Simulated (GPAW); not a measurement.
Consider Ca3GeO (Pm-3m).

```cif
data_structure
_symmetry_space_group_name_H-M 'P 1'
_symmetry_Int_Tables_number 1
_cell_length_a 4.7280
_cell_length_b 4.7280
_cell_length_c 4.7280
_cell_angle_alpha 90.000
_cell_angle_beta 90.000
_cell_angle_gamma 90.000
_cell_volume 105.69
loop_
_atom_site_label
_atom_site_type_symbol
_atom_site_fract_x
_atom_site_fract_y
_atom_site_fract_z
_atom_site_occupancy
Ge1 Ge 0.00000 0.00000 0.00000 1
Ca2 Ca 0.50000 0.00000 0.50000 1
Ca3 Ca 0.00000 0.50000 0.50000 1
Ca4 Ca 0.50000 0.50000 0.00000 1
O5 O 0.50000 0.50000 0.50000 1
```

Absorber: atom 1, with 12 Ca at 3.34 Å (cuboctahedral, site symmetry m-3m). Method: GPAW, LDA, excited-electron core hole (neutral cell), 10-atom cell with 6.7 Å between holes, 4×4×4 k points, dipole transitions, Gaussian full width 1.96 eV up to 4 eV, rising linearly to 3.5 eV at 25 eV.

**Question.** What does the Ge K edge look like?

Main maxima up to 26 eV above the zero (height): 4.0 eV (2.51), 6.8 eV (1.67) and 19.8 eV (1.45). A K edge sees empty p states on the absorber. 

The Ge K spectrum (energy from the lowest empty level; intensity scaled to a mean of 1 over the first 20 eV):

| E (eV) | intensity |
| --- | --- |
| -2.0 | 0.00 |
| -1.5 | 0.01 |
| -1.0 | 0.04 |
| -0.5 | 0.10 |
| 0.0 | 0.22 |
| 0.5 | 0.38 |
| 1.0 | 0.52 |
| 1.5 | 0.65 |
| 2.0 | 0.83 |
| 2.5 | 1.19 |
| 3.0 | 1.73 |
| 3.5 | 2.28 |
| 4.0 | 2.51 |
| 4.5 | 2.25 |
| 5.0 | 1.77 |
| 5.5 | 1.49 |
| 6.0 | 1.51 |
| 6.5 | 1.65 |
| 7.0 | 1.62 |
| 7.5 | 1.32 |
| 8.0 | 0.91 |
| 8.5 | 0.59 |
| 9.0 | 0.42 |
| 9.5 | 0.38 |
| 10.0 | 0.38 |
| 10.5 | 0.38 |
| 11.0 | 0.36 |
| 11.5 | 0.35 |
| 12.0 | 0.35 |
| 12.5 | 0.38 |
| 13.0 | 0.42 |
| 13.5 | 0.49 |
| 14.0 | 0.55 |
| 14.5 | 0.62 |
| 15.0 | 0.67 |
| 15.5 | 0.74 |
| 16.0 | 0.82 |
| 16.5 | 0.93 |
| 17.0 | 1.05 |
| 17.5 | 1.15 |
| 18.0 | 1.25 |
| 18.5 | 1.33 |
| 19.0 | 1.40 |
| 19.5 | 1.45 |
| 20.0 | 1.44 |
| 20.5 | 1.37 |
| 21.0 | 1.25 |
| 21.5 | 1.10 |
| 22.0 | 0.97 |
| 22.5 | 0.88 |
| 23.0 | 0.82 |
| 23.5 | 0.78 |
| 24.0 | 0.74 |
| 24.5 | 0.70 |
| 25.0 | 0.65 |
| 25.5 | 0.61 |
| 26.0 | 0.56 |
| 26.5 | 0.53 |
| 27.0 | 0.50 |

The script folds with a Gaussian, whereas the core hole's own line is a Lorentzian, so the onset is too steep and the first peak too high. The unit cell's mesh shows no gap over 0.35 eV. That is right for a metallic compound; for a small-gap or correlated insulator it would be the fault of the functional or of the assumed magnetic order, and the hole would be screened too well. The mesh is coarse (0.33 Å⁻¹ between points), so small maxima may be mesh ripples. Lifetime broadening is put in by hand, and intensities beyond about 20 eV depend on it and on the partial waves. The structure is a published determination, not relaxed.

Run times and hardware (GPAW, LDA, Ca3GeO, cutoff 500 eV), all on 2 MPI ranks of Intel Xeon 6975P-C (Granite Rapids), shared host:

| run | atoms | k-mesh | spectrum's k-mesh | empty bands | core hole | wall time |
| --- | --- | --- | --- | --- | --- | --- |
| SCF | 5 | 5×5×5 | – | – | – | 10 s |
| core-level spectrum | 10 | 4×4×4 | 4×4×4 | 128 | XCH | 3.1 min |

[Banner, clock and machine lines of the logs are left out without a mark of their own.]

[Logs are printed without paths, hosts, clocks, repeated set-up lines and the standing remarks that a program may print on its own settings, such as how far it seeks lower states.]

[Hosts, paths, dates, database ids (printed as entryN), source tags and the programs' standing remarks are cut or masked in the printed files.]

[Lists of maxima count a maximum above −3 eV only where it reaches 4 % of the highest in the window and stands out from its surroundings by 2 % of it (1.5 % where it reaches 55 %); shoulders and weaker maxima are passed over, and of the rest the first, up to two pre-edge ones and the few strongest are named.]
